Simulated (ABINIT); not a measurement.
**MgO (P6_3/mmc): G0W0 with ABINIT, start to end**

Wanted: ground state, empty states, screening and self-energy for MgO (P6_3/mmc).

Method: PBEsol and many-body steps on it, plane waves, in ABINIT 10.8.3.

### Step 1. The starting structure

It takes space group P6_3/mmc (No. 194, hexagonal). Conventional cell: a = 3.486 Å, b = 3.486 Å, c = 4.178 Å, α = 90.00°, β = 90.00°, γ = 120.00°. Nearest to Mg lie 5 O at 2.01 to 2.09 Å. Nearest to O lie 5 Mg at 2.01 to 2.09 Å. Farther neighbours and most contacts between anions are not listed.

As a file:

```cif
data_structure
_symmetry_space_group_name_H-M 'P 1'
_symmetry_Int_Tables_number 1
_cell_length_a 3.4864
_cell_length_b 3.4864
_cell_length_c 4.1780
_cell_angle_alpha 90.000
_cell_angle_beta 90.000
_cell_angle_gamma 120.000
_cell_volume 43.98
loop_
_atom_site_label
_atom_site_type_symbol
_atom_site_fract_x
_atom_site_fract_y
_atom_site_fract_z
_atom_site_occupancy
Mg1 Mg 0.66667 0.33333 0.75000 1
Mg2 Mg 0.33333 0.66667 0.25000 1
O3 O 0.66667 0.33333 0.25000 1
O4 O 0.33333 0.66667 0.75000 1
```

The cell and positions are those that the Materials Project relaxed with its own functionals (PBE, PBE+U or r2SCAN), kept fixed. This is not the form that MgO usually takes at ambient conditions.

### Step 2. Ground state

This step: ABINIT 10.8.3; DFT, PBEsol, plane waves, norm-conserving pseudopotentials.

The ground-state density comes first.

Input file run.abi:

```
acell 3*1.0 Angstrom
rprim 
  3.486377862706 0.000000000024 0.000000000000
  -1.743188931373 3.019291796283 0.000000000000
  0.000000000000 0.000000000000 4.178041220000
ntypat 2
znucl 12 8
natom 4
typat 1 1 2 2
xred 
  0.666666666667 0.333333333333 0.750000000000
  0.333333333333 0.666666666667 0.250000000000
  0.666666666667 0.333333333333 0.250000000000
  0.333333333333 0.666666666667 0.750000000000
pp_dirpath "pseudos"
pseudos "Mg.upf, O.upf"
ecut 38
ngkpt 6 6 6
nshiftk 1
shiftk 0 0 0
kptopt 1
chksymbreak 0
nband 22
occopt 1
tolvrs 1e-10
nstep 60
prtwf 0
optforces 0
optstress 0
indata_prefix "in"
outdata_prefix "out"
tmpdata_prefix "tmp"
```

Run with:

```
> OMP_NUM_THREADS=1 mpirun -n 8 abinit run.abi > log
```

Numbers of over 12 decimals in the logs are rounded to 6 here.

Output:

```text
.Version 10.8.3 of ABINIT. v10.8.2 released Aug 2026.

 Symmetries : space group P6_3/m m c (#194); Bravais hP (primitive hexag.)
================================================================================
 Values of the parameters that define the memory need of the present run
     intxc =       0    ionmov =       0      iscf =       7    lmnmax =       5
     lnmax =       5     mgfft =      45  mpssoang =       3    mqgrid =    3001
     natom =       4  nloc_mem =       1    nspden =       1   nspinor =       1
    nsppol =       1      nsym =      24    n1xccc =    2501    ntypat =       2
    occopt =       1   xclevel =       2
-    mband =          22        mffmem =           1         mkmem =           4
       mpw =        3336          nfft =       72000          nkpt =          28
================================================================================
  Rough estimation (10% accuracy) of disk space for files :
================================================================================

--------------------------------------------------------------------------------
------------- Echo of variables that govern the present computation ------------
--------------------------------------------------------------------------------
 -outvars: echo values of preprocessed input variables --------
            acell      1.8897261259E+00  1.8897261259E+00  1.8897261259E+00 Bohr

      chksymbreak           0
             ecut      3.80000000E+01 Hartree
-          fftalg         312

              ixc     -116133
              kpt      0.00000000E+00  0.00000000E+00  0.00000000E+00
                       1.66666667E-01  0.00000000E+00  0.00000000E+00
                       3.33333333E-01  0.00000000E+00  0.00000000E+00
                       5.00000000E-01  0.00000000E+00  0.00000000E+00
                       1.66666667E-01  1.66666667E-01  0.00000000E+00
                       3.33333333E-01  1.66666667E-01  0.00000000E+00
                       3.33333333E-01  3.33333333E-01  0.00000000E+00
                       0.00000000E+00  0.00000000E+00  1.66666667E-01
                       1.66666667E-01  0.00000000E+00  1.66666667E-01
   [... 17 further rows ...]
                       3.33333333E-01  1.66666667E-01  5.00000000E-01
                       3.33333333E-01  3.33333333E-01  5.00000000E-01
         kptrlatt        6    0    0      0    6    0      0    0    6
          kptrlen      3.95297960E+01
P           mkmem           4
            natom           4
            nband          22
            ngfft          40      40      45
             nkpt          28
            nstep          60
             nsym          24
           ntypat           2
              occ      2.000000  2.000000  2.000000  2.000000  2.000000  2.000000
                       2.000000  2.000000  2.000000  2.000000  2.000000  2.000000
                       2.000000  2.000000  2.000000  2.000000  0.000000  0.000000
                       0.000000  0.000000  0.000000  0.000000
        optforces           0
        optstress           0
            prtwf           0
            rprim      3.4863778627E+00  2.4000000000E-11  0.0000000000E+00
[...]
spgroup         194

           tolvrs      1.00000000E-10

             xred      6.6666666667E-01  3.3333333333E-01  7.5000000000E-01
[...]
znucl       12.00000    8.00000

================================================================================

 chkinp: Checking input parameters for consistency.

================================================================================
== DATASET  1 ==================================================================
-   mpi_nproc: 8, omp_nthreads: 1 (-1 if OMP is not activated)

--- !DatasetInfo
iteration_state: {dtset: 1, }
dimensions: {natom: 4, nkpt: 28, mband: 22, nsppol: 1, nspinor: 1, nspden: 1, mpw: 3336, }
cutoff_energies: {ecut:  38.0, pawecutdg:  -1.0, }
electrons: {nelect:   3.20000000E+01, charge:   0.00000000E+00, occopt:   1.00000000E+00, tsmear:   1.00000000E-02, }

 Real(R)+Recip(G) space primitive vectors, cartesian coordinates (Bohr,Bohr^-1):
 R(1)=  6.5882993  0.0000000  0.0000000  G(1)=  0.1517842  0.0876327  0.0000000
 R(2)= -3.2941497  5.7056346  0.0000000  G(2)=  0.0000000  0.1752653  0.0000000
 R(3)=  0.0000000  0.0000000  7.8953536  G(3)=  0.0000000  0.0000000  0.1266568
 Unit cell volume ucvol=  2.9678973E+02 bohr^3
 Angles (23,13,12)=  9.00000000E+01  9.00000000E+01  1.20000000E+02 degrees

 getcut: wavevector=  0.0000  0.0000  0.0000  ngfft=  40  40  45
         ecut(hartree)=     38.000   => boxcut(ratio)=   2.00828

--- Pseudopotential description ------------------------------------------------
- Mg Generated using ONCVPSP code by D. R. Hamann
- 12.00000  10.00000  180301                  znucl, zion, pspdat
12 -116133 1 -1 1510                          pspcod,pspxc,lmax,lloc,mmax
     nproj     2     2     0
  pspatm : epsatm=    9.18226799
         --- l  ekb(1:nproj) -->
[...]
pspatm: atomic psp has been read  and splines computed

- O Generated using ONCVPSP code by D. R. Hamann
-  8.00000   6.00000  180301                  znucl, zion, pspdat
12 -116133 2 -1 936                           pspcod,pspxc,lmax,lloc,mmax
     nproj     2     2     1
  pspatm : epsatm=    6.22910120
         --- l  ekb(1:nproj) -->
[...]
2   -1.335834
 pspatm: atomic psp has been read  and splines computed

   9.86327628E+02                                ecore*ucvol(ha*bohr**3)
--------------------------------------------------------------------------------

_setup2: Arith. and geom. avg. npw (full set) are    3321.384    3321.368

================================================================================

--- !BeginCycle
iteration_state: {dtset: 1, }
solver: {iscf: 7, nstep: 60, nline: 4, wfoptalg: 0, }
tolerances: {tolvrs: 1.00E-10, }

     iter   Etot(hartree)      deltaE(h)  residm     vres2
 ETOT  1  -151.50405537848    -1.515E+02 9.926E-02 8.600E+02
 ETOT  2  -151.52930806247    -2.525E-02 3.315E-02 8.806E+02
 ETOT  3  -151.81036137921    -2.811E-01 7.117E-03 1.376E+01
 ETOT  4  -151.81396356773    -3.602E-03 3.863E-03 2.250E-01
 ETOT  5  -151.81397188777    -8.320E-06 1.876E-03 2.854E-02
 ETOT  6  -151.81397562401    -3.736E-06 7.936E-04 5.696E-04
 ETOT  7  -151.81397569738    -7.336E-08 4.352E-04 2.314E-05
 ETOT  8  -151.81397570536    -7.986E-09 1.585E-04 7.724E-07
 ETOT  9  -151.81397570547    -1.039E-10 9.658E-05 2.171E-08
 ETOT 10  -151.81397570547    -4.036E-12 4.130E-05 5.084E-11

 At SCF step   10       vres2   =  5.08E-11 < tolvrs=  1.00E-10 =>converged.

--- !ResultsGS
iteration_state: {dtset: 1, }
comment   : Summary of ground state results
lattice_vectors:
- [  6.5882993,   0.0000000,   0.0000000, ]
- [ -3.2941497,   5.7056346,   0.0000000, ]
- [  0.0000000,   0.0000000,   7.8953536, ]
lattice_lengths: [   6.58830,    6.58830,    7.89535, ]
lattice_angles: [ 90.000,  90.000, 120.000, ] # degrees, (23, 13, 12)
lattice_volume:   2.9678973E+02
convergence: {deltae: -4.036E-12, res2:  5.084E-11, residm:  4.130E-05, diffor:  0.000E+00, }
etotal    :  -1.51813976E+02
entropy   :   0.00000000E+00
fermie    :   1.17245496E-01
cartesian_stress_tensor: null
pressure_GPa: null
xred      :
- [  6.6667E-01,   3.3333E-01,   7.5000E-01, Mg]
- [  3.3333E-01,   6.6667E-01,   2.5000E-01, Mg]
- [  6.6667E-01,   3.3333E-01,   2.5000E-01,  O]
- [  3.3333E-01,   6.6667E-01,   7.5000E-01,  O]
cartesian_forces: null
force_length_stats: {min: null, max: null, mean: null, }

 Integrated electronic density in atomic spheres:
 ------------------------------------------------
 Atom  Sphere_radius  Integrated_density
[...]
4        2.00000          6.28818819
================================================================================

 ----iterations are completed or convergence reached----

 Mean square residual over all n,k,spin=   16.243E-08; max=  41.298E-06
 reduced coordinates (array xred) for    4 atoms
       0.666666666667      0.333333333333      0.750000000000
       0.333333333333      0.666666666667      0.250000000000
       0.666666666667      0.333333333333      0.250000000000
       0.333333333333      0.666666666667      0.750000000000
 rms dE/dt=  0.0000E+00; max dE/dt=  0.0000E+00; dE/dt below (all hartree)
    1       0.000000000000      0.000000000000      0.000000000000
    2       0.000000000000      0.000000000000      0.000000000000
    3       0.000000000000      0.000000000000      0.000000000000
    4       0.000000000000      0.000000000000      0.000000000000

 cartesian coordinates (angstrom) at end:
    1      1.743189     1.006431     3.133531
    2     -1.333e-11     2.012861     1.044510
    3      1.743189     1.006431     1.044510
    4     -1.333e-11     2.012861     3.133531
 length scales=  1.889726125908  1.889726125908  1.889726125908 bohr
              =  1.000000000000  1.000000000000  1.000000000000 angstroms
 prteigrs : about to open file out_EIG
 Fermi (or HOMO) energy (hartree) =   0.11725   Average Vxc (hartree)=  -0.38883
 Eigenvalues (hartree) for nkpt=  28  k points:
 kpt#   1, nband= 22, wtk=  0.00463, kpt=  0.0000  0.0000  0.0000 (reduced coord)
  -2.52533   -2.52485   -1.31297   -1.31231   -1.31231   -1.31130   -1.31130   -1.31016
  -0.50020   -0.44763   -0.01707    0.05352    0.05352    0.08789    0.08789    0.11725
   0.24016    0.46315    0.56209    0.57485    0.57485    0.69077
 prteigrs : prtvol=0 or 1, do not print more k-points.

--- !EnergyTerms
iteration_state     : {dtset: 1, }
comment             : Components of total free energy in Hartree
kinetic             :  9.03904086914207E+01
hartree             :  4.83623006063057E+01
xc                  : -2.40618378479435E+01
Ewald energy        : -8.55100303193723E+01
psp_core            :  3.32332131985783E+00
local_psp           : -1.42727227706013E+02
non_local_psp       : -4.15909104497272E+01
total_energy        : -1.51813975705472E+02
total_energy_eV     : -4.13106873045957E+03
band_energy         : -2.71583739909042E+01

== END DATASET(S) ==============================================================
================================================================================

 -outvars: echo values of variables after computation  --------
           etotal     -1.5181397571E+02
            nband          22
             nkpt          28
          spgroup         194
 [... the other variables as echoed above ...]

 Calculation completed.
```

The job ended after 11 s (8 MPI ranks of Arm Neoverse V2, shared host; peak memory 0.59 GiB; 85 s of CPU time).

Numbers from this step:

* total energy: -4131.0687 eV
* gap: 3.345 eV
* k of the valence top: 0, 0, 0
* k of the conduction bottom: 0, 0, 0
* least direct gap: 3.345 eV

The gap is direct, at Γ.

(Continued in part 2 of 3.)

[Paths, hosts, dates, memory and timing lines, banners, echoed tables and standing remarks are left out of the program output.]

[Logs are printed without paths, hosts, clocks, repeated set-up lines and the standing remarks that a program may print on its own settings, such as how far it seeks lower states.]

[Runs of the session that timed out or met a known fault of the program may be left out.]

[Hosts, paths, dates, database ids (printed as entryN), source tags and the programs' standing remarks are cut or masked in the printed files.]

[G0W0 gaps are taken among the corrected bands and points alone; a level outside them can change the order at an edge.]

[Where the unnamed code stands beside ABINIT at settings called matched, ABINIT's density can come from a denser mesh and the files from another edition; pairs whose starting gaps differed by over 0.03 eV were left out, so agreement reads better than it is.]
